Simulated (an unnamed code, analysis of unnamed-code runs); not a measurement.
# ScOF (P2_1/c): the host for defect calculations, part 2 of 3

Aim: the runs on the perfect crystal ScOF (P2_1/c) that a defect calculation needs first.

unnamed code; plane-wave PAW DFT, r2SCAN; relaxation of the host's cell and atoms (the session's first sound run).

So far: The structure; Host cell relaxation; Primitive cell on a dense mesh.

**4. Self-consistent run**

This step: plane-wave PAW DFT, r2SCAN; single point of the defect-free supercell, a test of its k-points (unnamed code).

System of this step: ScOF (P2_1/c). The cell holds 48 atoms: 16 Sc, 16 O and 16 F. Cell: a = 9.479 Å, b = 8.448 Å, c = 9.479 Å, α = 109.8°, β = 114.3°, γ = 108.8°.

The input, pristine.sampling/input.yaml:

```yaml
crystal:
  lattice:
    - [-6.0640684543, 5.1449317639, 5.1580266713]
    - [4.2741827009, -5.1449317639, 5.1608391129]
    - [6.0640684543, 5.1449317639, -5.1580266713]
  atoms:
    - { symbol: Sc, position: [0.3801091558, 0.4897751062, 0.5821896681] }
    - { symbol: Sc, position: [0.3801091558, 0.9897751062, 0.0821896681] }
    - { symbol: Sc, position: [0.8801091558, 0.4897751062, 0.0821896681] }
    - { symbol: Sc, position: [0.8801091558, 0.9897751062, 0.5821896681] }
    - { symbol: Sc, position: [0.0924145619, 0.2602248938, 0.1403340496] }
    - { symbol: Sc, position: [0.0924145619, 0.7602248938, 0.6403340496] }
    - { symbol: Sc, position: [0.5924145619, 0.2602248938, 0.6403340496] }
    - { symbol: Sc, position: [0.5924145619, 0.7602248938, 0.1403340496] }
    - { symbol: Sc, position: [0.1198908442, 0.0102248938, 0.4178103319] }
    - { symbol: Sc, position: [0.1198908442, 0.5102248938, 0.9178103319] }
    - { symbol: Sc, position: [0.6198908442, 0.0102248938, 0.9178103319] }
    - { symbol: Sc, position: [0.6198908442, 0.5102248938, 0.4178103319] }
    - { symbol: Sc, position: [0.4075854381, 0.2397751062, 0.8596659504] }
    - { symbol: Sc, position: [0.4075854381, 0.7397751062, 0.3596659504] }
    - { symbol: Sc, position: [0.9075854381, 0.2397751062, 0.3596659504] }
    - { symbol: Sc, position: [0.9075854381, 0.7397751062, 0.8596659504] }
    - { symbol: O, position: [0.37926122, 0.278201848, 0.6451512837] }
    - { symbol: O, position: [0.37926122, 0.778201848, 0.1451512837] }
    - { symbol: O, position: [0.87926122, 0.278201848, 0.1451512837] }
    - { symbol: O, position: [0.87926122, 0.778201848, 0.6451512837] }
    - { symbol: O, position: [0.3669494356, 0.471798152, 0.351059372] }
    - { symbol: O, position: [0.3669494356, 0.971798152, 0.851059372] }
    - { symbol: O, position: [0.8669494356, 0.471798152, 0.851059372] }
    - { symbol: O, position: [0.8669494356, 0.971798152, 0.351059372] }
    - { symbol: O, position: [0.12073878, 0.221798152, 0.3548487163] }
    - { symbol: O, position: [0.12073878, 0.721798152, 0.8548487163] }
    - { symbol: O, position: [0.62073878, 0.221798152, 0.8548487163] }
    - { symbol: O, position: [0.62073878, 0.721798152, 0.3548487163] }
    - { symbol: O, position: [0.1330505644, 0.028201848, 0.648940628] }
    - { symbol: O, position: [0.1330505644, 0.528201848, 0.148940628] }
    - { symbol: O, position: [0.6330505644, 0.028201848, 0.148940628] }
    - { symbol: O, position: [0.6330505644, 0.528201848, 0.648940628] }
    - { symbol: F, position: [0.4933476349, 0.3008987945, 0.1348630949] }
    - { symbol: F, position: [0.4933476349, 0.8008987945, 0.6348630949] }
    - { symbol: F, position: [0.9933476349, 0.3008987945, 0.6348630949] }
    - { symbol: F, position: [0.9933476349, 0.8008987945, 0.1348630949] }
    - { symbol: F, position: [0.3339643004, 0.4491012055, 0.9424488404] }
    - { symbol: F, position: [0.3339643004, 0.9491012055, 0.4424488404] }
    - { symbol: F, position: [0.8339643004, 0.4491012055, 0.4424488404] }
    - { symbol: F, position: [0.8339643004, 0.9491012055, 0.9424488404] }
    - { symbol: F, position: [0.0066523651, 0.1991012055, 0.8651369051] }
    - { symbol: F, position: [0.0066523651, 0.6991012055, 0.3651369051] }
    - { symbol: F, position: [0.5066523651, 0.1991012055, 0.3651369051] }
    - { symbol: F, position: [0.5066523651, 0.6991012055, 0.8651369051] }
    - { symbol: F, position: [0.1660356996, 0.0508987945, 0.0575511596] }
    - { symbol: F, position: [0.1660356996, 0.5508987945, 0.5575511596] }
    - { symbol: F, position: [0.6660356996, 0.0508987945, 0.5575511596] }
    - { symbol: F, position: [0.6660356996, 0.5508987945, 0.0575511596] }
basis:
  ecutwfc: 500
  xc_grid: 2
hamiltonian:
  xc: r2scan
kpoints:
  mp_grid: { grid: [1, 1, 1] }
scf:
  occupations: { method: fermi_dirac, width: 0.01 }
  max_iter: 80
```

Run with:

```bash
$ dft run input.yaml --threads 4 --pin off --max-ram 7536MiB --backend cpu --events-out ev --progress --plain --runs-dir out
```

Numbers of over 12 decimals in the logs are rounded to 6 here.

The program printed:

```text
[...]
Crystal: 48 atoms, lattice volume = 548.882 Å³
Basis set: ecut = 500 eV, 13947 PW (Γ), exchange–correlation on 144×128×144 points (8 copies of the dense FFT grid, shifted against one another)
Bands: 240, of which v1, the nominal top of the filled ones, is band 192 counted from 1 (191 counted from 0)
Symmetry: 16 space group operations
[...]
k-points: 1
[...]
SCF iter   1: F=—  HF=-56409.806303 eV  |F-HF|=—  |Δ(HF+E_count)|=         —  Δρ=1.59e-2  dr2=1.47e0  dr2_τ=2.06e0  ethr=1.77e-3  ⟨swp⟩=5.0  Hψ=807  notcnv=0  defer=20
[...]
SCF iter   8: F=-56410.745632 eV  HF=-56410.745632 eV  |F-HF|=6.35e-8  |Δ(HF+E_count)|=   1.05e-7  Δρ=4.51e-6  dr2=1.15e-7  dr2_τ=9.24e-9  ethr=1.43e-10  ⟨swp⟩=3.0  Hψ=513  notcnv=0
SCF 1 converged in 8 iterations: F = -56410.745632 eV  dr2 = 1.15e-7
[...]
SCF converged after 8 iterations
Free energy (F): -56410.745632 eV
[...]
Internal energy: -56410.745632 eV  (E = F + TS)
E sigma→0 (E₀):  -56410.745632 eV
Fermi energy:    9.647289 eV
[...]
```

The job ended after 5.5 s (4 threads of Intel Xeon Platinum 8259CL at 2.50GHz (Skylake/Cascade Lake), shared host; peak memory 1.1 GiB; 19 s of CPU time).

Numbers from this step:

```yaml
energy_over_dense_mesh: 0.002601 eV/atom
```

**5. Defect free supercell relaxed from its symmetric sites**

This cell, the one that will hold the defects, is built from the relaxed host. Its coarser k-points can move the atoms a little, so it is relaxed from the symmetric sites, as the reference for the test of stability.

This step: plane-wave PAW DFT, r2SCAN; relaxation of the defect-free supercell from its symmetric sites (unnamed code).

pristine.symmetric/input.yaml, as its differences from pristine.sampling/input.yaml of step 4:

```diff
@@ -64 +64,12 @@
   max_iter: 80
+output:
+  forces: true
+relax:
+  f_tol: 0.01
+  max_steps: 60
+  escape_saddle: false
+checkpoint:
+  write: "../pristine.symmetric.run"
+  compress: false
+  write_wavefunctions: false
+  write_every: 100000
```

The program printed:

```text
[...]
Crystal: 48 atoms, lattice volume = 548.882 Å³
Basis set: ecut = 500 eV, 13947 PW (Γ), exchange–correlation on 144×128×144 points (8 copies of the dense FFT grid, shifted against one another)
Bands: 240, of which v1, the nominal top of the filled ones, is band 192 counted from 1 (191 counted from 0)
Symmetry: 16 space group operations
[...]
k-points: 1
[...]
SCF iter   1: F=—  HF=-56409.806303 eV  |F-HF|=—  |Δ(HF+E_count)|=         —  Δρ=1.59e-2  dr2=1.47e0  dr2_τ=2.06e0  ethr=1.77e-3  ⟨swp⟩=5.0  Hψ=807  notcnv=0  defer=20
[...]
SCF iter   8: F=-56410.745632 eV  HF=-56410.745632 eV  |F-HF|=6.43e-8  |Δ(HF+E_count)|=   1.01e-7  Δρ=4.49e-6  dr2=1.15e-7  dr2_τ=9.02e-9  ethr=6.51e-10  ⟨swp⟩=4.0  Hψ=574  notcnv=0
SCF 1 converged in 8 iterations: F = -56410.745632 eV  dr2 = 1.15e-7
[...]
relax step   1: F+E_penalty+E_count = -56410.74563170 eV  Δ(F+E_penalty+E_count) = +0.000e0 eV  max|allowed force component| = 2.250e-2 eV/Å  Δτ_max = 0.0000 Å  (8 SCF iters, dr2 threshold 2.50e-6 eV, accepted)
[...]
relax step   2: F+E_penalty+E_count = -56410.74674315 eV  Δ(F+E_penalty+E_count) = -1.111e-3 eV  max|allowed force component| = 1.111e-2 eV/Å  Δτ_max = 0.0036 Å  (6 SCF iters, accepted)
relax step   3: F+E_penalty+E_count = -56410.74765146 eV  Δ(F+E_penalty+E_count) = -9.083e-4 eV  max|allowed force component| = 7.758e-3 eV/Å  Δτ_max = 0.0064 Å  (6 SCF iters, accepted)
SCF iter   1: F=—  HF=-56410.731346 eV  |F-HF|=—  |Δ(HF+E_count)|=         —  Δρ=1.32e-3  dr2=3.32e-3  dr2_τ=1.02e-1  ethr=8.82e-6  ⟨swp⟩=3.0  Hψ=409  notcnv=0  defer=21
[...]
SCF iter   6: F=-56410.748215 eV  HF=-56410.748215 eV  |F-HF|=1.15e-8  |Δ(HF+E_count)|=   3.33e-8  Δρ=2.19e-6  dr2=2.20e-8  dr2_τ=3.58e-9  ethr=2.60e-11  ⟨swp⟩=4.0  Hψ=684  notcnv=0
SCF 4 converged in 6 iterations: F = -56410.748215 eV  dr2 = 2.20e-8
relax step   4: F+E_penalty+E_count = -56410.74821490 eV  Δ(F+E_penalty+E_count) = -5.634e-4 eV  max|allowed force component| = 6.225e-3 eV/Å  Δτ_max = 0.0102 Å  (6 SCF iters, accepted)
[...]
SCF iter   2: F=-56410.748215 eV  HF=-56410.748215 eV  |F-HF|=1.14e-9  |Δ(HF+E_count)|=   1.54e-9  Δρ=8.06e-7  dr2=2.76e-9  dr2_τ=8.97e-10  ethr=5.56e-12  ⟨swp⟩=4.0  Hψ=572  notcnv=0
SCF 5 converged in 2 iterations: F = -56410.748215 eV  dr2 = 2.76e-9
SCF converged after 2 iterations
Free energy (F): -56410.748215 eV
[...]
Internal energy: -56410.748215 eV  (E = F + TS)
E sigma→0 (E₀):  -56410.748215 eV
Fermi energy:    9.652272 eV
[...]
--- Forces (eV/Å), atoms counted from 1 ---
  atom   1  Sc     0.00547867    -0.00623376     0.00242234
  atom   2  Sc     0.00547867    -0.00623376     0.00242234
  atom   3  Sc     0.00547867    -0.00623376     0.00242234
  atom   4  Sc     0.00547867    -0.00623376     0.00242234
  atom   5  Sc    -0.00547867    -0.00623376    -0.00242234
  atom   6  Sc    -0.00547867    -0.00623376    -0.00242234
  atom   7  Sc    -0.00547867    -0.00623376    -0.00242234
  atom   8  Sc    -0.00547867    -0.00623376    -0.00242234
  atom   9  Sc    -0.00547867     0.00623376    -0.00242234
  atom  10  Sc    -0.00547867     0.00623376    -0.00242234
  atom  11  Sc    -0.00547867     0.00623376    -0.00242234
  atom  12  Sc    -0.00547867     0.00623376    -0.00242234
  atom  13  Sc     0.00547867     0.00623376     0.00242234
  atom  14  Sc     0.00547867     0.00623376     0.00242234
  atom  15  Sc     0.00547867     0.00623376     0.00242234
  atom  16  Sc     0.00547867     0.00623376     0.00242234
  atom  17  O     -0.00471619     0.00258673    -0.00043678
  atom  18  O     -0.00471619     0.00258673    -0.00043678
  atom  19  O     -0.00471619     0.00258673    -0.00043678
  atom  20  O     -0.00471619     0.00258673    -0.00043678
  atom  21  O      0.00471619     0.00258673     0.00043678
  atom  22  O      0.00471619     0.00258673     0.00043678
  atom  23  O      0.00471619     0.00258673     0.00043678
  atom  24  O      0.00471619     0.00258673     0.00043678
  atom  25  O      0.00471619    -0.00258673     0.00043678
  atom  26  O      0.00471619    -0.00258673     0.00043678
  atom  27  O      0.00471619    -0.00258673     0.00043678
  atom  28  O      0.00471619    -0.00258673     0.00043678
  atom  29  O     -0.00471619    -0.00258673    -0.00043678
  atom  30  O     -0.00471619    -0.00258673    -0.00043678
  atom  31  O     -0.00471619    -0.00258673    -0.00043678
  atom  32  O     -0.00471619    -0.00258673    -0.00043678
  atom  33  F     -0.00514392    -0.00197597    -0.00084438
  atom  34  F     -0.00514392    -0.00197597    -0.00084438
  atom  35  F     -0.00514392    -0.00197597    -0.00084438
  atom  36  F     -0.00514392    -0.00197597    -0.00084438
  atom  37  F      0.00514392    -0.00197597     0.00084438
  atom  38  F      0.00514392    -0.00197597     0.00084438
  atom  39  F      0.00514392    -0.00197597     0.00084438
  atom  40  F      0.00514392    -0.00197597     0.00084438
  atom  41  F      0.00514392     0.00197597     0.00084438
  atom  42  F      0.00514392     0.00197597     0.00084438
  atom  43  F      0.00514392     0.00197597     0.00084438
  atom  44  F      0.00514392     0.00197597     0.00084438
  atom  45  F     -0.00514392     0.00197597    -0.00084438
  atom  46  F     -0.00514392     0.00197597    -0.00084438
  atom  47  F     -0.00514392     0.00197597    -0.00084438
  atom  48  F     -0.00514392     0.00197597    -0.00084438
  max |Σ_I F_I| component: 1.04e-17 eV/Å
--- Relaxed structure (4 steps of the walk, 4 accepted, 0 SCFs on fresh bases) ---
  F+E_penalty+E_count = -56410.74821490 eV   max|allowed force component| = 6.225e-3 eV/Å
  atoms:
    - { symbol: Sc, position: [0.380100, 0.489841, 0.582260] }
    - { symbol: Sc, position: [0.380100, 0.989841, 0.082260] }
    - { symbol: Sc, position: [0.880100, 0.489841, 0.082260] }
    - { symbol: Sc, position: [0.880100, 0.989841, 0.582260] }
    - { symbol: Sc, position: [0.092419, 0.260159, 0.140259] }
    - { symbol: Sc, position: [0.092419, 0.760159, 0.640259] }
    - { symbol: Sc, position: [0.592419, 0.260159, 0.640259] }
    - { symbol: Sc, position: [0.592419, 0.760159, 0.140259] }
    - { symbol: Sc, position: [0.119900, 0.010159, 0.417740] }
    - { symbol: Sc, position: [0.119900, 0.510159, 0.917740] }
    - { symbol: Sc, position: [0.619900, 0.010159, 0.917740] }
    - { symbol: Sc, position: [0.619900, 0.510159, 0.417740] }
    - { symbol: Sc, position: [0.407581, 0.239841, 0.859741] }
    - { symbol: Sc, position: [0.407581, 0.739841, 0.359741] }
    - { symbol: Sc, position: [0.907581, 0.239841, 0.359741] }
    - { symbol: Sc, position: [0.907581, 0.739841, 0.859741] }
    - { symbol: O, position: [0.379452, 0.278650, 0.645459] }
    - { symbol: O, position: [0.379452, 0.778650, 0.145459] }
    - { symbol: O, position: [0.879452, 0.278650, 0.145459] }
    - { symbol: O, position: [0.879452, 0.778650, 0.645459] }
    - { symbol: O, position: [0.366809, 0.471350, 0.350802] }
    - { symbol: O, position: [0.366809, 0.971350, 0.850802] }
    - { symbol: O, position: [0.866809, 0.471350, 0.850802] }
    - { symbol: O, position: [0.866809, 0.971350, 0.350802] }
    - { symbol: O, position: [0.120548, 0.221350, 0.354541] }
    - { symbol: O, position: [0.120548, 0.721350, 0.854541] }
    - { symbol: O, position: [0.620548, 0.221350, 0.854541] }
    - { symbol: O, position: [0.620548, 0.721350, 0.354541] }
    - { symbol: O, position: [0.133191, 0.028650, 0.649198] }
    - { symbol: O, position: [0.133191, 0.528650, 0.149198] }
    - { symbol: O, position: [0.633191, 0.028650, 0.149198] }
    - { symbol: O, position: [0.633191, 0.528650, 0.649198] }
    - { symbol: F, position: [0.490780, 0.300032, 0.134091] }
    - { symbol: F, position: [0.490780, 0.800032, 0.634091] }
    - { symbol: F, position: [0.990780, 0.300032, 0.634091] }
    - { symbol: F, position: [0.990780, 0.800032, 0.134091] }
    - { symbol: F, position: [0.334059, 0.449968, 0.940748] }
    - { symbol: F, position: [0.334059, 0.949968, 0.440748] }
    - { symbol: F, position: [0.834059, 0.449968, 0.440748] }
    - { symbol: F, position: [0.834059, 0.949968, 0.940748] }
    - { symbol: F, position: [0.009220, 0.199968, 0.865909] }
    - { symbol: F, position: [0.009220, 0.699968, 0.365909] }
    - { symbol: F, position: [0.509220, 0.199968, 0.365909] }
    - { symbol: F, position: [0.509220, 0.699968, 0.865909] }
    - { symbol: F, position: [0.165941, 0.050032, 0.059252] }
    - { symbol: F, position: [0.165941, 0.550032, 0.559252] }
    - { symbol: F, position: [0.665941, 0.050032, 0.559252] }
    - { symbol: F, position: [0.665941, 0.550032, 0.059252] }
```

It took 19 s on 4 threads; peak memory 1.1 GiB.

Relaxation path:

```csv
step,energy less that of the first step (eV),largest force component (eV/Å)
1,0.0000,0.0225
2,-0.0011,0.0111
3,-0.0020,0.0078
4,-0.0026,0.0062
```

The run keeps the 16 symmetry operations that it works with, so distortions that break them were not tested.

The atoms that moved most (Å):

```csv
atom,dx,dy,dz,length
F38,-0.007,-0.013,0.014,0.020
F35,0.007,-0.013,-0.014,0.020
F47,0.007,0.013,-0.014,0.020
F34,0.007,-0.013,-0.014,0.020
F45,0.007,0.013,-0.014,0.020
F46,0.007,0.013,-0.014,0.020
F40,-0.007,-0.013,0.014,0.020
F33,0.007,-0.013,-0.014,0.020
```

From the first step to the last the energy fell by 0.003 eV, and the largest move was 0.020 Å (F38 and 15 other atoms alike).

[end of part 2 of 3]

[Logs are printed without paths, hosts, clocks, repeated set-up lines and the standing remarks that a program may print on its own settings, such as how far it seeks lower states.]

[Hosts, paths, dates, database ids (printed as entryN), source tags and the programs' standing remarks are cut or masked in the printed files.]

[Runs of the host that timed out are not shown.]

[For some hosts the program warned that the k-mesh of the response run may be too coarse for force constants and the static dielectric constant; such warnings are not always shown.]
